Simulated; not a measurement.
# Ti3AlC (Pm-3m): following an unstable mode

Wanted: the energy along a soft mode of Ti3AlC (Pm-3m) and the structure at the end.

Method: DFT PBEsol, scalar-relativistic, plane waves, PAW; PAW set soft_1.

## 1. Starting point

The structure is cubic, space group Pm-3m (No. 221). The conventional cell has a = 4.140 Å, b = 4.140 Å, c = 4.140 Å, α = 90.00°, β = 90.00°, γ = 90.00°. Nearest to Ti lie 2 C at 2.07 Å and 8 Ti at 2.93 Å and 4 Al at 2.93 Å. Nearest to Al lie 12 Ti at 2.93 Å. Nearest to C lie 6 Ti at 2.07 Å. Farther neighbours are not listed.

## 2. Phonons on a q mesh

The cell comes from relaxations at this level that are not shown. Stability and thermal properties need the whole zone. Linear response on a 4×4×4 q mesh gives force constants as far as a supercell of that size would.

input.yaml

```yaml
crystal:
  lattice:
    - [4.1399182765, 0.0, 0.0]
    - [0.0, 4.1399182765, 0.0]
    - [0.0, 0.0, 4.1399182765]
  atoms:
    - { symbol: Ti, position: [0.5, 0.5, 0.0] }
    - { symbol: Ti, position: [0.5, 0.0, 0.5] }
    - { symbol: Ti, position: [0.0, 0.5, 0.5] }
    - { symbol: Al, position: [0.0, 0.0, 0.0] }
    - { symbol: C, position: [0.5, 0.5, 0.5] }
kpoints:
  mp_grid: { grid: [8, 8, 8] }
hamiltonian:
  xc: pbesol
  pseudopotentials: { kind: paw, paw: { folder: soft_1 }, xc_functional: pbe }
scf:
  occupations: { method: methfessel_paxton, width: 0.2 }
output:
  eigenvalues: true
phonons:
  method: dfpt
  qmesh: [4, 4, 4]
  temperatures: { t_max: 1000, t_step: 50 }
  qpath:
    path:
      - [[0.0, 0.0, 0.0], [0.0, 0.5, 0.0], [0.5, 0.5, 0.0], [0.0, 0.0, 0.0], [0.5, 0.5, 0.5], [0.0, 0.5, 0.0]]
      - [[0.5, 0.5, 0.5], [0.5, 0.5, 0.0]]
    npoints: 10
```

The run is started by

```bash
> dft run input.yaml --threads 4 --pin off --max-ram 10240MiB --backend cpu --events-out ev --progress --plain --runs-dir out
```

Numbers of over 12 decimals in the logs are rounded to 6 here.

The log of the run:

```text
Engine: dft, aarch64-unknown-linux-gnu
Pseudopotentials: kind: paw
Pseudopotential: Ti, paw, valence charge 12, recommended cutoff 420 eV (normal), soft_1/Ti.paw
Pseudopotential: Al, paw, valence charge 3, recommended cutoff 420 eV (normal), soft_1/Al.paw
Pseudopotential: C, paw, valence charge 4, recommended cutoff 420 eV (normal), soft_1/C.paw
Functional definition: PBEsol
  exchange = pbesol_x
  correlation = pbesol_c
Crystal: 5 atoms, lattice volume = 70.954 Å³
Basis set: ecut = 420 eV, 1357 PW (Γ), exchange–correlation on 60×60×60 points (8 copies of the dense FFT grid, shifted against one another)
Bands: 27, of which v1, the nominal top of the filled ones, is band 22 counted from 1 (21 counted from 0)
Symmetry: 48 space group operations
k-points: 35 of 512
Non-local potential: Ti, projectors of the file, l = 0: 3, l = 1: 2, l = 2: 3, l = 3: 1
Non-local potential: Al, projectors of the file, l = 0: 2, l = 1: 2, l = 2: 1
Non-local potential: C, projectors of the file, l = 0: 2, l = 1: 2, l = 2: 1
PAW form: soft (Blöchl's): semilocal exchange-correlation on the pseudo side does not see the compensation charge
PAW frozen core: Ti, regenerated for the run's functional, and the local potential with it (the file was generated under x = pbe(κ = 0.804, μ = 0.219515), c = pbe(β = 0.066725))
PAW frozen core: Al, regenerated for the run's functional, and the local potential with it (the file was generated under x = pbe(κ = 0.804, μ = 0.219515), c = pbe(β = 0.066725))
PAW frozen core: C, regenerated for the run's functional, and the local potential with it (the file was generated under x = pbe(κ = 0.804, μ = 0.219515), c = pbe(β = 0.066725))
PAW one-centre angular grid: Ti, 590 points (default); XC on 64 Gauss nodes
PAW one-centre angular grid: Al, 110 points (default); XC on 64 Gauss nodes
PAW one-centre angular grid: C, 110 points (default); XC on 64 Gauss nodes
Initial density: superposition of atomic densities (chi_scale 0.1, normalization cell, long waves kept (reshape's long-wave potential 0.00 eV rms))
Initial wavefunctions: pseudopotential atomic-orbital guess
Functional: x = pbesol(κ = 0.804, μ = 0.123457), c = pbesol(β = 0.046)
SCF iter   1: F=—  HF=-8198.329376 eV  |F-HF|=—  |Δ(HF+E_count)|=         —  Δρ=8.62e-2  dr2=8.58e0  ethr=3.10e-3  ⟨swp⟩=4.6  Hψ=3317  notcnv=0
preconditioner: auto → Kerker (q_TF=auto, 2.510 Å⁻¹)  [metal: Δε(μ)=0.036 eV  Ē_g=5.642 eV  σ=0.200 eV  W_gap=0.15  n_scr=18 (ndim 8)  ℏωp=19.2 eV  f_vac=0.000  D(μ)=3.15/eV (n_scr^D=26)]
SCF iter   2: F=—  HF=-8196.504878 eV  |F-HF|=—  |Δ(HF+E_count)|=    1.82e0  S|Δr|=    0.00e0  Δρ=2.79e-2  dr2=1.21e0  ethr=3.10e-3  ⟨swp⟩=3.2  Hψ=2149  notcnv=0  defer=3
SCF iter   3: F=—  HF=-8196.201812 eV  |F-HF|=—  |Δ(HF+E_count)|=   3.03e-1  S|Δr|=    0.00e0  Δρ=1.17e-2  dr2=1.59e-1  ethr=2.81e-3  ⟨swp⟩=2.0  Hψ=1584  notcnv=0  defer=3
SCF iter   4: F=—  HF=-8196.146925 eV  |F-HF|=—  |Δ(HF+E_count)|=   5.49e-2  S|Δr|=    0.00e0  Δρ=2.00e-3  dr2=6.54e-3  ethr=3.69e-4  ⟨swp⟩=2.0  Hψ=1446  notcnv=0  defer=3
SCF iter   5: F=—  HF=-8196.144702 eV  |F-HF|=—  |Δ(HF+E_count)|=   2.22e-3  S|Δr|=    0.00e0  Δρ=4.82e-4  dr2=1.03e-4  ethr=1.52e-5  ⟨swp⟩=2.0  Hψ=1309  notcnv=0  defer=3
SCF iter   6: F=—  HF=-8196.144684 eV  |F-HF|=—  |Δ(HF+E_count)|=   1.80e-5  S|Δr|=    0.00e0  Δρ=8.49e-5  dr2=5.33e-6  ethr=2.40e-7  ⟨swp⟩=2.1  Hψ=1317  notcnv=0  defer=3
SCF iter   7: F=—  HF=-8196.144690 eV  |F-HF|=—  |Δ(HF+E_count)|=   5.80e-6  S|Δr|=    0.00e0  Δρ=1.58e-5  dr2=1.33e-7  ethr=1.24e-8  ⟨swp⟩=2.0  Hψ=1106  notcnv=0  defer=3
SCF iter   8: F=—  HF=-8196.144690 eV  |F-HF|=—  |Δ(HF+E_count)|=   3.62e-7  S|Δr|=    0.00e0  Δρ=3.42e-6  dr2=5.43e-9  ethr=3.10e-10  ⟨swp⟩=2.0  Hψ=1199  notcnv=0  defer=3
SCF iter   9: F=—  HF=-8196.144690 eV  |F-HF|=—  |Δ(HF+E_count)|=  9.70e-10  S|Δr|=    0.00e0  Δρ=8.64e-7  dr2=5.98e-10  ethr=1.26e-11  ⟨swp⟩=2.3  Hψ=1766  notcnv=0  defer=3
SCF iter  10: F=—  HF=-8196.144690 eV  |F-HF|=—  |Δ(HF+E_count)|=  1.22e-10  S|Δr|=    0.00e0  Δρ=1.14e-7  dr2=1.34e-11  ethr=1.39e-12  ⟨swp⟩=2.0  Hψ=1235  notcnv=0  defer=3
SCF iter  11: F=-8196.144690 eV  HF=-8196.144690 eV  |F-HF|=3.64e-12  |Δ(HF+E_count)|=  5.46e-12  S|Δr|=    0.00e0  Δρ=2.76e-8  dr2=5.94e-13  ethr=1.00e-12  ⟨swp⟩=5.5  Hψ=3221  notcnv=0
SCF 1 converged in 11 iterations: F = -8196.144690 eV  dr2 = 5.94e-13
  greatest PAW one-centre occupation: 0.998 electrons in one spin orbital (limit 2), on the Ti atom at site 2 (counted from 0), in its partial waves of l = 0
phonons: the bands overlap, so this run is a metal and interpolates without the dipole-dipole term. If the crystal is really an insulator or semiconductor, its LO-TO splitting is missing
NSCF: frozen V_eff on 35 k-points
NSCF: frozen V_eff on 125 k-points
DFPT response loops at q = (0, 0, 0) (fractional): preconditioner auto → Kerker (q_TF=auto, 2.510 Å⁻¹) (partly filled bands, converged f_vac=0.000); β = 1.00, the filter's whole step (`scf.mixing.beta` (0.50) is not read by the response loops under this deck's `scf.mixing.preconditioner`; to damp them name `kerker` or `kerker_dos`, under which they read `scf.mixing.beta`, and type it under 1.00, their step now; both keys bind the ground state too); Broyden in place of MSR1
NSCF: frozen V_eff on 400 k-points
DFPT response loops at q = (0, 0, 0.25) (fractional): mixed as the last ones told, above
NSCF: frozen V_eff on 250 k-points
DFPT response loops at q = (0, 0, -0.5) (fractional): mixed as the last ones told, above
NSCF: frozen V_eff on 640 k-points
DFPT response loops at q = (0, 0.25, 0.25) (fractional): mixed as the last ones told, above
NSCF: frozen V_eff on 400 k-points
DFPT response loops at q = (0, 0.25, -0.5) (fractional): mixed as the last ones told, above
NSCF: frozen V_eff on 250 k-points
DFPT response loops at q = (0, -0.5, -0.5) (fractional): mixed as the last ones told, above
NSCF: frozen V_eff on 1024 k-points
DFPT response loops at q = (0.25, 0.25, 0.25) (fractional): mixed as the last ones told, above
NSCF: frozen V_eff on 640 k-points
DFPT response loops at q = (0.25, 0.25, -0.5) (fractional): mixed as the last ones told, above
NSCF: frozen V_eff on 400 k-points
DFPT response loops at q = (0.25, -0.5, -0.5) (fractional): mixed as the last ones told, above
NSCF: frozen V_eff on 250 k-points
DFPT response loops at q = (-0.5, -0.5, -0.5) (fractional): mixed as the last ones told, above
SCF converged after 11 iterations
Stability not checked: this state was not tested for a lower state beside it, because cold or Methfessel-Paxton smearing, or corrected tetrahedra, fill the levels in a way that the test cannot read (fill_not_monotonic; see scf.lower_state_search)
Free energy (F): -8196.144690 eV
Harris-Foulkes:  -8196.144690 eV  (|F-HF|=3.64e-12)
Internal energy: -8196.146268 eV  (E = F + TS)
E sigma→0 (E₀):  -8196.145085 eV
Entropy (-TS):   0.001578 eV (0.316 meV/atom)
Fermi energy:    12.518826 eV
--- Per-component energies (eV) ---
  E_band       = -464.098535
  E_kinetic    = 952.943815
  E_local      = -3223.936833  (includes V_loc(G=0)·N_el)
  E_nonlocal   = 219.896715
  E_hartree    = 1320.984162
  E_xc         = -431.922118
  E_vxc        = -524.884836  (∫ρ·V_xc dr)
  E_paw        = -3603.903123  (= ΣΔE_a)
  E_vpaw       = -530.085459  (= ΣTr[D̂ρ^β])
  E_aug_tail   = -0.000247  (compensation charges beyond the density's cutoff)
  E_ewald      = -3430.667032
  E_core_change = 0.458393  (= ΣΔE_core)
  E_smearing   = 0.001578  (= −TS)
  E_closure    = 0.000000  (closes the sum)
  Σ components = -8196.144690   (vs F -8196.144690, Δ=0.00e0)
--- Band table (eV; the first three rows and the last of 35) ---
  k-point 0: bands = [... 18 lower, 10.6758, 10.9498, 10.9498, 10.9498, 13.9455, 13.9455, 13.9455, 14.7155, ... 1 higher]
  k-point 1: bands = [... 18 lower, 10.8815, 11.0060, 11.0382, 11.0382, 13.8541, 13.8627, 13.8687, 13.8687, ... 1 higher]
  k-point 2: bands = [... 18 lower, 11.0586, 11.0586, 11.1573, 11.1861, 13.2893, 13.6188, 13.8783, 13.8783, ... 1 higher]
  k-point 34: bands = [... 18 lower, 11.0166, 11.0166, 12.5929, 12.5929, 12.5929, 12.9876, 12.9876, 12.9876, ... 1 higher]
--- Phonons (Γ-DFPT): 4 representative perturbations + reference (Σ response iterations 12) ---
  ASR residual: 2.061e-5 → 0.000e0 eV/Å²; symmetrization residual: 2.073e-6 eV/Å²
  ASR residual per site (eV/Å²): 8.77e-6 8.77e-6 8.77e-6 1.00e-5 2.06e-5
  Γ frequencies (cm⁻¹): 0.00 0.00 0.00 226.69 226.69 226.69 261.45 261.45 261.45 267.99 267.99 267.99 709.30 709.30 709.30
--- Phonons (arbitrary-q DFPT): 10 irreducible q on the 4×4×4 mesh ---
  q = [0.0000, 0.0000, 0.0000] (star 1, of the zone-centre solve; hermiticity 1.71e-7, symmetrization 9.08e-13): -0.00 -0.00 0.00 226.69 226.69 226.69 261.45 261.45 261.45 267.99 267.99 267.99 709.30 709.30 709.30
  q = [0.0000, 0.0000, 0.2500] (star 6, 9 solved perturbations in 1560 linear systems a pass and spin channel, the states on 200 of 512 k-point pairs; hermiticity 1.62e-7, symmetrization 3.51e-13): 92.21 92.21 136.67 226.88 226.88 240.86 246.35 246.35 257.87 264.53 264.53 300.76 687.15 703.45 703.45
  q = [0.0000, 0.0000, -0.5000] (star 3, 9 solved perturbations in 975 linear systems a pass and spin channel, the states on 125 of 512 k-point pairs; hermiticity 1.58e-7, symmetrization 5.15e-13): 165.41 165.41 165.63 190.28 190.28 215.03 235.68 235.68 266.07 267.17 267.17 364.18 656.55 698.17 698.17
  q = [0.0000, 0.2500, 0.2500] (star 12, 9 solved perturbations in 2460 linear systems a pass and spin channel, the states on 320 of 512 k-point pairs; hermiticity 1.50e-7, symmetrization 4.51e-14): 103.31 121.65 171.24 203.10 223.55 226.69 235.69 259.06 267.96 274.67 287.11 308.72 678.73 680.90 698.52
  q = [0.0000, 0.2500, -0.5000] (star 12, 15 solved perturbations on 200 of 512 k-point pairs; hermiticity 1.36e-7, symmetrization 7.52e-15): 103.76 168.27 168.70 171.59 193.39 223.51 231.47 260.85 274.94 282.44 291.85 369.69 649.27 673.97 692.76
  q = [0.0000, -0.5000, -0.5000] (star 3, 9 solved perturbations in 975 linear systems a pass and spin channel, the states on 125 of 512 k-point pairs; hermiticity 1.57e-7, symmetrization 1.35e-13): -21.13 134.09 134.09 192.39 195.86 195.86 255.27 257.10 281.43 281.43 344.08 385.85 642.61 642.61 688.56
  q = [0.2500, 0.2500, 0.2500] (star 8, 4 solved perturbations in 1376 linear systems a pass and spin channel, the states on 512 of 512 k-point pairs; hermiticity 7.27e-8, symmetrization 3.14e-13): 120.00 120.00 192.24 192.72 201.44 201.44 262.03 283.97 283.97 286.04 286.04 319.06 672.82 676.09 676.09
  q = [0.2500, 0.2500, -0.5000] (star 12, 9 solved perturbations in 2460 linear systems a pass and spin channel, the states on 320 of 512 k-point pairs; hermiticity 1.02e-7, symmetrization 1.06e-13): 104.75 149.76 160.04 177.98 188.23 202.55 273.78 279.56 286.44 299.08 299.83 374.77 645.74 670.89 672.14
  q = [0.2500, -0.5000, -0.5000] (star 6, 9 solved perturbations in 1560 linear systems a pass and spin channel, the states on 200 of 512 k-point pairs; hermiticity 1.27e-7, symmetrization 2.05e-13): 83.88 137.05 137.05 177.22 177.22 203.17 282.70 298.64 298.64 299.71 348.95 393.78 643.98 643.98 670.42
  q = [-0.5000, -0.5000, -0.5000] (star 1, 4 solved perturbations in 350 linear systems a pass and spin channel, the states on 125 of 512 k-point pairs; hermiticity 5.95e-8, symmetrization 4.75e-13): 121.76 121.76 121.76 181.19 181.19 181.19 318.29 318.29 318.29 353.98 353.98 419.36 647.71 647.71 647.71
  sum rule: each row above includes the acoustic sum rule's correction from the zone centre's row sums; it moved no ω² by more than (0.68 cm⁻¹)²
  mesh force constants: q→R imaginary residual 5.08e-19; ASR residual 2.061e-5 → 0.000e0 eV/Å²; symmetrization residual 2.132e-14 eV/Å²
  interpolated dispersion: 62 rows × 15 modes
  density of states and harmonic sums: on the 16×16×16 q-mesh, interpolated from the force constants of a 4×4×4 supercell (no non-analytic term)
  largest difference from the sums on the solved wave vectors: F 2.29e-2 eV, S 3.08e-5 and C_V 7.96e-6 eV/K
  zero-point energy: 0.294738 eV/cell   skipped modes (ω ≤ 0): 4, of them read as no rigid motion or as one in doubt: 1 (7.324e-4 modes/cell left out, lowest -21.13 cm⁻¹)   left out of the sums: 9.77e-5 of the cell's modes: C_V's classical limit lies that fraction below 3 k_B per atom; for a crystal, a wire or a layer, F and S can be off by more, and a phonons.interpolated_qmesh denser along its periods is the remedy for the sampling
```

Wall time 12 min (4 threads of Arm Neoverse V2, shared host); peak memory 2.7 GiB; 48 min of CPU time.

In the SCF lines HF is the Harris–Foulkes energy and dr2 the Hartree energy of the density residual, in eV; the loop may stop once dr2 is under the threshold and the program's other checks hold. Hψ counts applications of the Hamiltonian.

This step gave:

| Item | Value |
| --- | --- |
| volume per atom | 14.19 Å³ |
| gap on the k-mesh | 0 eV |
| sum-rule residual before enforcement | 2.06e-5 eV/Å² |
| lowest frequency on the path | -21.13 cm⁻¹ |
| point group | m-3m |
| highest frequency on the path or at a solved wavevector | 709.3 cm⁻¹ |
| highest optical mode at the zone centre (no LO-TO term) | 709.3 cm⁻¹ |
| lowest optical zone-centre mode | 226.7 cm⁻¹ |
| lowest mode on the q mesh (acoustic modes at Γ apart) | -21.13 cm⁻¹ |

Frequencies (cm⁻¹) solved at each irreducible wavevector; negative means imaginary. Frequencies by wavevector, by row:

| q in reciprocal lattice units | star | mode 1 | mode 2 | mode 3 | mode 4 | mode 13 | mode 14 | mode 15 |
| --- | --- | --- | --- | --- | --- | --- | --- | --- |
| 0 0 0 | 1 | 0 | 0 | 0 | 226.7 | 709.3 | 709.3 | 709.3 |
| 0 0 0.25 | 6 | 92.2 | 92.2 | 136.7 | 226.9 | 687.1 | 703.5 | 703.5 |
| 0 0 -0.5 | 3 | 165.4 | 165.4 | 165.6 | 190.3 | 656.5 | 698.2 | 698.2 |
| 0 0.25 0.25 | 12 | 103.3 | 121.7 | 171.2 | 203.1 | 678.7 | 680.9 | 698.5 |
| 0 0.25 -0.5 | 12 | 103.8 | 168.3 | 168.7 | 171.6 | 649.3 | 674 | 692.8 |
| 0 -0.5 -0.5 | 3 | -21.1 | 134.1 | 134.1 | 192.4 | 642.6 | 642.6 | 688.6 |
| 0.25 0.25 0.25 | 8 | 120 | 120 | 192.2 | 192.7 | 672.8 | 676.1 | 676.1 |
| 0.25 0.25 -0.5 | 12 | 104.8 | 149.8 | 160 | 178 | 645.7 | 670.9 | 672.1 |
| 0.25 -0.5 -0.5 | 6 | 83.9 | 137.1 | 137.1 | 177.2 | 644 | 644 | 670.4 |
| -0.5 -0.5 -0.5 | 1 | 121.8 | 121.8 | 121.8 | 181.2 | 647.7 | 647.7 | 647.7 |

Interpolated from a 4×4×4 q mesh. The phonon branches at the labelled points (cm⁻¹):

| point | branch 1 | branch 2 | branch 3 | branch 4 | branch 12 | branch 13 | branch 14 | branch 15 |
| --- | --- | --- | --- | --- | --- | --- | --- | --- |
| Γ | 0 | 0 | 0 | 227 | 268 | 709 | 709 | 709 |
| halfway | 92 | 92 | 137 | 227 | 301 | 687 | 704 | 704 |
| X | 165 | 165 | 166 | 190 | 364 | 657 | 698 | 698 |
| halfway | 104 | 168 | 169 | 172 | 370 | 649 | 674 | 693 |
| M | -21 | 134 | 134 | 192 | 386 | 643 | 643 | 689 |
| halfway | 103 | 122 | 171 | 203 | 309 | 679 | 681 | 698 |
| Γ | 0 | 0 | 0 | 227 | 268 | 709 | 709 | 709 |
| halfway | 120 | 120 | 192 | 193 | 319 | 673 | 676 | 676 |
| R | 122 | 122 | 122 | 181 | 419 | 648 | 648 | 648 |
| halfway | 105 | 150 | 160 | 178 | 375 | 646 | 671 | 672 |
| X | 165 | 165 | 166 | 190 | 364 | 657 | 698 | 698 |
| jump to R | 122 | 122 | 122 | 181 | 419 | 648 | 648 | 648 |
| halfway | 84 | 137 | 137 | 177 | 394 | 644 | 644 | 670 |
| M | -21 | 134 | 134 | 192 | 386 | 643 | 643 | 689 |

Symmetry leaves 10 wavevectors to solve. The lowest mode among them, the acoustic zeros apart, lies at q = (0, -0.5, -0.5) and is imaginary, 21.1i cm⁻¹, so the energy falls along it.

(Part 1 of 2 ends here.)

[Logs are printed without paths, hosts, clocks, repeated set-up lines and the standing remarks that a program may print on its own settings, such as how far it seeks lower states.]

[Hosts, paths, dates, database ids (printed as entryN), source tags and the programs' standing remarks are cut or masked in the printed files.]
